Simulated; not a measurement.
# From PBEsol to G0W0: WSe2 (layers cut from the bulk crystal), part 2 of 2

Wanted: the gap of WSe2 (layers cut from the bulk crystal) with a many-body correction, and the time that it takes.

PBEsol, then G0W0 on it, plane waves, PAW. Known limits of the many-body steps: finite bands, screening cutoff and k mesh; no spin-orbit coupling in G0W0; screening cutoff under 40 eV in some runs.

So far. Step 2 (Relaxation): The program's warnings for this run: band table not solved further. Step 3 (The PBEsol band structure): Over mesh and path the gap is 1.125 eV, from k = Γ to k = (0.167, 0.167, 0.000). The least direct gap found is 1.752 eV, at k = (0.333, 0.333, 0.000). The program's warnings for this run: xc potential rough in thin density.

**4. G0W0 on the 6×6×1 mesh**

G0W0 replaces the xc potential by a self-energy built once from the orbitals of the start. Levels are corrected in the window of bands that the input names, at points of the mesh.

This step: G0W0 on PBEsol, plane waves, PAW; PAW set soft_1.

Contents of input.yaml:

```yaml
crystal:
  lattice:
    - [3.2356349144, 0.0, 0.0]
    - [-1.6178174572, 2.8021420333, 0.0]
    - [0.0, 0.0, 42.3]
  atoms:
    - { symbol: Se, position: [0.3333333333, 0.6666666667, 0.3868597119] }
    - { symbol: W, position: [0.6666666667, 0.3333333333, 0.4265890927] }
    - { symbol: Se, position: [0.3333333333, 0.6666666667, 0.4663329842] }
    - { symbol: Se, position: [0.6666666667, 0.3333333333, 0.5336670158] }
    - { symbol: W, position: [0.3333333333, 0.6666666667, 0.5734109073] }
    - { symbol: Se, position: [0.6666666667, 0.3333333333, 0.6131402881] }
  periodic: [true, true, false]
kpoints:
  mp_grid: { grid: [6, 6, 1] }
hamiltonian:
  xc: pbesol
  pseudopotentials: { kind: paw, paw: { folder: soft_1 }, xc_functional: pbe }
scf:
  occupations: { method: fixed }
  convergence: { dr2_threshold: 1.0e-10 }
gw:
  n_empty_bands: 510
  ecut_chi: 70.0
  qp_bands: [v2, c2]
  qp_kpoints: band_edges
  screening: { model: contour_deformation }
```

On the command line:

```console
$ dft run input.yaml --threads 2 --pin off --max-ram 92160MiB --backend cuda --events-out ev --progress --plain --runs-dir out --devices 1 --max-vram 13GiB
```

Numbers of over 12 decimals in the logs are rounded to 6 here.

What it wrote:

```text
GPUs: using 1 of 1 available (devices: 1).
[...]
GPU FFT provider: cuFFT
GPU libraries: cuBLAS 13.8.2, cuFFT 12.4.0, cuSOLVER 12.3.4
Crystal: 6 atoms, lattice volume = 383.522 Å³
Basis set: ecut = 420 eV, 7641 PW (Γ)
Bands: 56, of which v1, the nominal top of the filled ones, is band 46 counted from 1 (45 counted from 0)
Symmetry: 12 space group operations
[...]
k-points: 7 of 36
[...]
GPU buffer pool allocated for 165888 grid points (all kernels)
[...]
SCF iter  14: F=-42215.496775 eV  HF=-42215.496775 eV  |F-HF|=2.91e-10  |Δ(HF+E_count)|=  2.91e-11  Δρ=5.74e-8  dr2=4.84e-11  ethr=1.00e-12  ⟨swp⟩=2.3  Hψ=1013  notcnv=0
SCF 1 converged in 14 iterations: F = -42215.496775 eV  dr2 = 4.84e-11
[...]
the band table was solved once the SCF had ended and its energy, with any forces and stress, was formed, with the checks that follow a solve (2032 applications of the Hamiltonian). They found nothing against the state; the energy, forces and stress were not computed again (output.eigenvalues in the input reference)
[...]
G₀W₀ screening: q 1/7
[... further progress lines ...]
SCF converged after 14 iterations
Free energy (F): -42215.496775 eV
[...]
Internal energy: -42215.496775 eV  (E = F + TS)
E sigma→0 (E₀):  -42215.496775 eV
Fermi energy:    -4.856275 eV
[...]
--- Band table (eV; the first three rows and the last of 7) ---
  k-point 0: bands = [... 42 lower, -6.1876, -6.1876, -5.8259, -4.8563, -2.0382, -2.0382, -1.9505 (-1.9505°), -1.9505 (-1.9505°), ... 6 higher]
  k-point 1: bands = [... 42 lower, -6.5671, -6.2467, -5.8742, -5.5266, -3.0224, -2.7226, -2.4645, -2.4147, ... 6 higher]
  k-point 2: bands = [... 42 lower, -6.5316, -6.3361, -6.2619, -6.1224, -3.1165, -2.7344, -2.6848, -2.5792, ... 6 higher]
  k-point 6: bands = [... 42 lower, -7.4962, -7.4962, -5.2427, -5.0278, -3.2756, -3.2756, -2.8371, -1.9780, ... 6 higher]
  ° read free of the cell's end (the report's vacuum.weakly_bound_levels)
--- G₀W₀: contour deformation, 7 samples at zero and on the imaginary axis and 1 off it, 36 q-points, 510 empty bands' worth ---
  eigenvalues of the whole cell's RPA ε∞ on this k-mesh (on a slab, of 1 + 4πα/V) = 1.2591, 5.4552, 5.4552; static W/v taken at q = 0 is 0.341062
  gw.qp_kpoints: band_edges: 5 of 7 stored k-points solved, in 1 pass; an edge of the gap read off the rows below is read off those points alone
    valence top: of the k-points left out ik 3 came nearest to being solved in a further pass, in band 46 (counted from 1, as in the quasiparticle table): it holds the edge there only if its correction is more favourable than any solved in that band by at least 0.927 eV; those differ by 0.063 eV
    conduction bottom: of the k-points left out ik 2 came nearest to being solved in a further pass, in band 47 (counted from 1, as in the quasiparticle table): it holds the edge there only if its correction is more favourable than any solved in that band by at least 0.615 eV; those differ by 0.153 eV
    ik  band        ε_KS         Σx   Σc(E_QP)       V_xc       Z   E_QP_lin       E_QP  E_QP is
     0    45     -5.8259   -18.1269     1.1020   -16.9596  0.7396    -5.8913    -5.8911  root
     0    46     -4.8563   -19.1468     0.7027   -18.4926  0.7522    -4.8078    -4.8078  root
     0    47     -2.0382   -13.9758    -3.7828   -18.3606  0.7463    -1.4258    -1.4363  root
     0    48     -2.0382   -13.9758    -3.7828   -18.3606  0.7463    -1.4258    -1.4363  root
     1    45     -5.8742   -18.6959     1.1654   -17.4941  0.7389    -5.9106    -5.9105  root
     1    46     -5.5266   -19.0322     1.0051   -18.0432  0.7467    -5.5105    -5.5105  root
     1    47     -3.0224   -13.2079    -3.5727   -17.3004  0.7520    -2.4961    -2.5027  root
     1    48     -2.7226   -13.2747    -3.6771   -17.5025  0.7482    -2.1638    -2.1720  root
     4    45     -5.9419   -19.4378     1.2690   -18.1682  0.7370    -5.9425    -5.9425  root
     4    46     -5.8867   -19.5083     1.2717   -18.2356  0.7391    -5.8877    -5.8877  root
     4    47     -3.7314   -13.2888    -3.3510   -17.1296  0.7564    -3.2370    -3.2417  root
     4    48     -3.1542   -13.5248    -3.6111   -17.6885  0.7495    -2.5943    -2.6017  root
     5    45     -5.7200   -18.2643     1.0704   -17.1454  0.7440    -5.7685    -5.7685  root
     5    46     -5.5562   -18.6137     1.0044   -17.5952  0.7449    -5.5703    -5.5703  root
     5    47     -3.0904   -14.3978    -3.7258   -18.6821  0.7460    -2.5244    -2.5319  root
     5    48     -2.6369   -14.8973    -3.8929   -19.3791  0.7361    -2.0380    -2.0479  root
     6    45     -5.2427   -18.1768     0.6243   -17.5505  0.7454    -5.2447    -5.2447  root
     6    46     -5.0278   -18.5888     0.5215   -18.1153  0.7459    -4.9798    -4.9797  root
     6    47     -3.2756   -15.6061    -3.7307   -19.9791  0.7413    -2.6239    -2.6334  root
     6    48     -3.2756   -15.6061    -3.7307   -19.9791  0.7413    -2.6239    -2.6334  root
```

Wall time 32 s (1 × NVIDIA H100 80GB HBM3 (shared by 6 runs) with 2 threads of AMD EPYC 7R13 (Zen 3), shared host); peak memory 2 GiB.

This step gave:

```yaml
bands_summed: 556
plane_waves_in_the_screening_matrix: 501
q_points_in_the_mesh: 36
g0w0_gap_over_the_corrected_points: 1.566 eV
k_of_the_valence_top: 0, 0, 0
k_of_the_conduction_bottom: 0.1667, 0.1667, 0
starting_gap_on_the_mesh: 1.125 eV
z_at_the_valence_top: 0.7522
z_at_the_conduction_bottom: 0.7564
least_direct_g0w0_gap_over_the_corrected_points: 2.346 eV
```

Over 5 of 7 irreducible mesh points the G0W0 gap is 1.566 eV, from k = Γ to k = (0.167, 0.167, 0.000). The PBEsol gap of this run on the mesh is 1.125 eV. The two states that bound the G0W0 gap lie that far apart at the start, so the correction of the gap is 1.566 − 1.125 = +0.441 eV.

Labels follow the order of the start: v1 is the top filled band, c1 the lowest empty one; levels that stay degenerate share a row, the window can cut a multiplet, doubted levels are not marked in this list, bands outside the window were not corrected, and the list may be a part of the corrected levels. The levels before and after the correction (eV, zero at the valence-band top of each column):

```tsv
	conduction bottom	valence top
Kohn-Sham	1.12	0.00
G0W0	1.57	0.00
```

```tsv
	level	occupation	energy (eV)
Kohn-Sham	Γ v2	2	-0.970
Kohn-Sham	Γ v1	2	0.000
Kohn-Sham	Γ c1-c2	0	2.818
Kohn-Sham	(0.167 0.167 0) v2	2	-1.086
Kohn-Sham	(0.167 0.167 0) v1	2	-1.030
Kohn-Sham	(0.167 0.167 0) c1	0	1.125
Kohn-Sham	(0.167 0.167 0) c2	0	1.702
G0W0	Γ v2	2	-1.083
G0W0	Γ v1	2	0.000
G0W0	Γ c1-c2	0	3.371
G0W0	(0.167 0.167 0) v2	2	-1.135
G0W0	(0.167 0.167 0) v1	2	-1.080
G0W0	(0.167 0.167 0) c1	0	1.566
G0W0	(0.167 0.167 0) c2	0	2.206
```

The parts of the quasiparticle energy for the two states that bound the G0W0 gap, in eV on the run's own scale (QP = start + Σx + Σc − Vxc, with Σc at the quasiparticle energy):

```tsv
edge	k	band	start	Σx	Σc	Vxc	Z	QP
valence top	Γ	46	−4.856	−19.147	0.703	−18.493	0.752	−4.808
conduction bottom	(0.167, 0.167, 0.000)	47	−3.731	−13.289	−3.351	−17.130	0.756	−3.242
```

**5. Spin-orbit coupling**

This run has two-component orbitals with spin-orbit coupling.

This step: DFT, PBEsol with spin-orbit coupling, plane waves, PAW; PAW set soft_1.

Changes to input.yaml since step 4:

```diff
@@ -15,13 +15,21 @@
   mp_grid: { grid: [6, 6, 1] }
+  band_path:
+    path:
+      - [0.0, 0.0, 0.0]
+      - [0.5, 0.0, 0.0]
+      - [0.3333333333, 0.3333333333, 0.0]
+      - [0.1666666667, 0.1666666667, 0.0]
+    npoints: 1
 hamiltonian:
   xc: pbesol
-  pseudopotentials: { kind: paw, paw: { folder: soft_1 }, xc_functional: pbe }
+  pseudopotentials: { kind: paw_fr, paw: { folder: soft_1 }, xc_functional: pbe }
 scf:
-  occupations: { method: fixed }
-  convergence: { dr2_threshold: 1.0e-10 }
-gw:
-  n_empty_bands: 510
-  ecut_chi: 70.0
-  qp_bands: [v2, c2]
-  qp_kpoints: band_edges
-  screening: { model: contour_deformation }
+  occupations: { method: fermi_dirac, width: 0.02 }
+  n_extra_bands: 12
+magnetization:
+  noncollinear: true
+  spin_orbit: true
+output:
+  eigenvalues: true
+  forces: true
+  stress: true
```

What it wrote:

```text
[...]
GPUs: using 1 of 1 available (devices: 1).
[...]
non-collinear run that drives no moment, with spin-orbit: no starting moment large enough to seed its density (crystal.atoms[].spin), no starting occupations that ask for one, no magnetisation constraint and no magnetic field, so the semilocal B_xc is pinned to zero
[...]
GPU FFT provider: cuFFT
GPU libraries: cuBLAS 13.8.2, cuFFT 12.4.0, cuSOLVER 12.3.4
Crystal: 6 atoms, lattice volume = 383.522 Å³
Basis set: ecut = 420 eV, 7641 PW (Γ), exchange–correlation on 48×48×576 points (8 copies of the dense FFT grid, shifted against one another)
Bands: 104, of which v1, the nominal top of the filled ones, is band 92 counted from 1 (91 counted from 0)
Symmetry: 12 space group operations + 12 with time reversal
[...]
k-points: 7 of 36
Projection manifold: j_resolved (fully-relativistic pseudo-atomic orbitals)
[...]
GPU buffer pool allocated for 165888 grid points (all kernels)
[...]
SCF iter   1: F=—  HF=-42265.130888 eV  |F-HF|=—  |Δ(HF+E_count)|=         —  Δρ=1.94e-2  dr2=2.50e0  dr2_m=0.00e0 (ungated)  ethr=2.76e-3  |M|=0.00e0 ∫|m|=0.00e0 μB  |m|>n=0.0e0 m-floor=0.0e0 τ_xc=0.0e0  β_m=0.30  ⟨swp⟩=2.0  Hψ=2736  notcnv=0
[...]
spin=Noncollinear: Resta preconditioning applied to the charge; magnetization (m_x, m_y, m_z) channels mix plain (no charge-response kernel on spin).
[...]
Absolute magnetization: 0.0000 μB (∫|m|)
  site 0: m = (+0.0000, +0.0000, +0.0000) μB, |m| = 0.0000 μB  (R = 1.04 Å)
  site 1: m = (+0.0000, +0.0000, +0.0000) μB, |m| = 0.0000 μB  (R = 1.04 Å)
  site 2: m = (+0.0000, +0.0000, +0.0000) μB, |m| = 0.0000 μB  (R = 1.04 Å)
  site 3: m = (+0.0000, +0.0000, +0.0000) μB, |m| = 0.0000 μB  (R = 1.04 Å)
  site 4: m = (+0.0000, +0.0000, +0.0000) μB, |m| = 0.0000 μB  (R = 1.04 Å)
  site 5: m = (+0.0000, +0.0000, +0.0000) μB, |m| = 0.0000 μB  (R = 1.04 Å)
Free energy (F): -42264.387894 eV
[...]
Internal energy: -42264.387894 eV  (E = F + TS)
E sigma→0 (E₀):  -42264.387894 eV
Fermi energy:    -4.284570 eV
[...]
--- Forces (eV/Å), atoms counted from 1 ---
  atom   1  Se     0.00000000     0.00000000    -0.10540238
  atom   2  W      0.00000000    -0.00000000    -0.10050130
  atom   3  Se     0.00000000     0.00000000    -0.02185087
  atom   4  Se     0.00000000    -0.00000000     0.02185087
  atom   5  W      0.00000000     0.00000000     0.10050130
  atom   6  Se    -0.00000000    -0.00000000     0.10540238
  max |Σ_I F_I| component: 1.39e-17 eV/Å
--- 2D stress c σ (N/m, compression-positive) ---
        4.096726       0.000000       0.000000
        0.000000       4.096726       0.000000
        0.000000       0.000000       0.000000
  P = ½ c Tr σ = 4.0967 N/m
--- Band table (eV; the first three rows and the last of 7) ---
  k-point 0: bands = [... 88 lower, -5.7018, -5.7018, -4.7969, -4.7969, -2.1872, -2.1872, -2.1186, -2.1186, ... 8 higher]
  k-point 1: bands = [... 88 lower, -5.8114, -5.8114, -5.4808, -5.4808, -3.0216, -3.0216, -2.7315, -2.7315, ... 8 higher]
  k-point 2: bands = [... 88 lower, -6.1537, -6.1537, -6.0299, -6.0299, -3.1433, -3.1433, -2.7980, -2.7980, ... 8 higher]
  k-point 6: bands = [... 88 lower, -5.3630, -5.3630, -4.8782, -4.8782, -3.3558, -3.3558, -3.2772, -3.2772, ... 8 higher]
[key lines of the parts left out:]
SCF converged after 11 iterations
Magnetization: |M| = 0.0000 μB,  M = (+0.0000, +0.0000, +0.0000) μB
```

The job ended after 13 s (1 × NVIDIA H100 80GB HBM3 (shared by 6 runs) with 2 threads; peak memory 1.2 GiB).

This step gave:

```
gap                             : 1.060 eV
valence top at                  : Γ
conduction bottom at            : k = (0.167, 0.167, 0.000)
least direct gap                : 1.522 eV
cell height                     : 42.3 Å
thickness between outer atoms   : 9.572 Å
ionisation potential (top face) : 4.797 eV
electron affinity (top face)    : 3.737 eV
```

Over mesh and listed points the gap is 1.060 eV, from k = Γ to k = (0.167, 0.167, 0.000). The least direct gap found is 1.522 eV, at k = (0.333, 0.333, 0.000). PBEsol+SOC against PBEsol: 1.060 − 1.125 = −0.065 eV, with the same mesh, set of files (read in its fully relativistic form for the spin-orbit run) and cutoff, and both edges at the same k points. The spin-orbit run sees mesh and listed points alone, so its gap is an upper bound: the coupling can move an edge off these points, and the change over the zone, its sign included where it is small, is not known.

**6. The runs together**

Each gap is the least one over the points named; times are wall times on shared hosts, not benchmarks. A G0W0 time includes the run's own self-consistent start. Runs with listed points see these and the mesh alone, so an edge that moves elsewhere is missed. Rows marked * are further runs, not shown as steps, whose inputs differ from the G0W0 step on the same start in the columns given; solver thresholds can differ too.

```tsv
level	mesh	files, cutoff	bands summed, screening	points	gap (eV)	valence top	conduction bottom	least direct gap (eV)	time
PBEsol	6×6×1	soft_1 PAW, 420 eV	-	mesh and path	1.125	Γ	(0.167, 0.167, 0.000)	1.752	6.6 s
PBEsol+SOC	6×6×1	soft_1 PAW, 420 eV	-	mesh and listed points	1.060	Γ	(0.167, 0.167, 0.000)	1.522	13 s
G0W0@PBEsol*	6×6×1	soft_1 PAW, 420 eV	250, 38 eV	5 of 7 irreducible mesh points	1.501	Γ	(0.167, 0.167, 0.000)	2.371	14 s
G0W0@PBEsol	6×6×1	soft_1 PAW, 420 eV	556, 70 eV	5 of 7 irreducible mesh points	1.566	Γ	(0.167, 0.167, 0.000)	2.346	32 s
```

**7. Results**

```json
{
 "PBEsol gap over mesh and path": "1.125 eV, from k = Γ to k = (0.167, 0.167, 0.000)",
 "G0W0@PBEsol gap over 5 of 7 irreducible mesh points": "1.566 eV, from k = Γ to k = (0.167, 0.167, 0.000)",
 "PBEsol+SOC gap over mesh and listed points": "1.060 eV",
 "GW settings": "6×6×1 mesh, 510 empty bands, screening to 70 eV, PAW set soft_1 files",
 "known limits": "finite bands, screening cutoff and k mesh; no spin-orbit coupling in G0W0; screening cutoff under 40 eV in some runs"
}
```

What this shows: Over 5 of 7 irreducible mesh points the G0W0 gap is 1.566 eV, from k = Γ to k = (0.167, 0.167, 0.000). The PBEsol gap of this run on the mesh is 1.125 eV. The two states that bound the G0W0 gap lie that far apart at the start, so the correction of the gap is 1.566 − 1.125 = +0.441 eV. The valence state moves by −4.808 − (−4.856) = +0.048 eV and the conduction state by −3.242 − (−3.731) = +0.489 eV, on the run's own scale; with 250 bands the edge states move by +0.400 and +0.777 eV, so the split between the edges depends on the bands and cutoff. Both edges that PBEsol shows over mesh and path lie at k points where levels were corrected. Levels at other points were not corrected, so a lower G0W0 gap elsewhere in the zone is not ruled out. From 250 bands and 38 eV to 556 bands and 70 eV the gap moves by 1.566 − 1.501 = +0.065 eV; bands and screening cutoff rise together, so their parts are not told apart. Two runs can't test a law of convergence, so the limit is not known. PBEsol+SOC against PBEsol: 1.060 − 1.125 = −0.065 eV, with the same mesh, set of files (read in its fully relativistic form for the spin-orbit run) and cutoff, and both edges at the same k points. The spin-orbit run sees mesh and listed points alone, so its gap is an upper bound: the coupling can move an edge off these points, and the change over the zone, its sign included where it is small, is not known. What spin-orbit coupling does to the G0W0 levels was not computed, so no sum with the G0W0 gap is formed. The G0W0 runs are scalar-relativistic. No pair of G0W0 runs that differ in the mesh alone is shown (6×6×1 is a supercell whose nearest images lie 19 Å apart), so the error from the mesh is not known here. G0W0 is shown with one set of atomic data (soft_1 PAW), so the error from the files is not known here. A screening cutoff under 40 eV is crude: G0W0@PBEsol with 250 bands at 38 eV.

[Paths, hosts, dates, memory and timing lines, banners, echoed tables and standing remarks are left out of the program output.]

[Logs are printed without paths, hosts, clocks, repeated set-up lines and the standing remarks that a program may print on its own settings, such as how far it seeks lower states.]

[Runs of the session that timed out or met a known fault of the program may be left out.]

[Cells called generated may have been cut or substituted from an entry of the Crystallography Open Database or the Materials Project.]

[Hosts, paths, dates, database ids (printed as entryN), source tags and the programs' standing remarks are cut or masked in the printed files.]
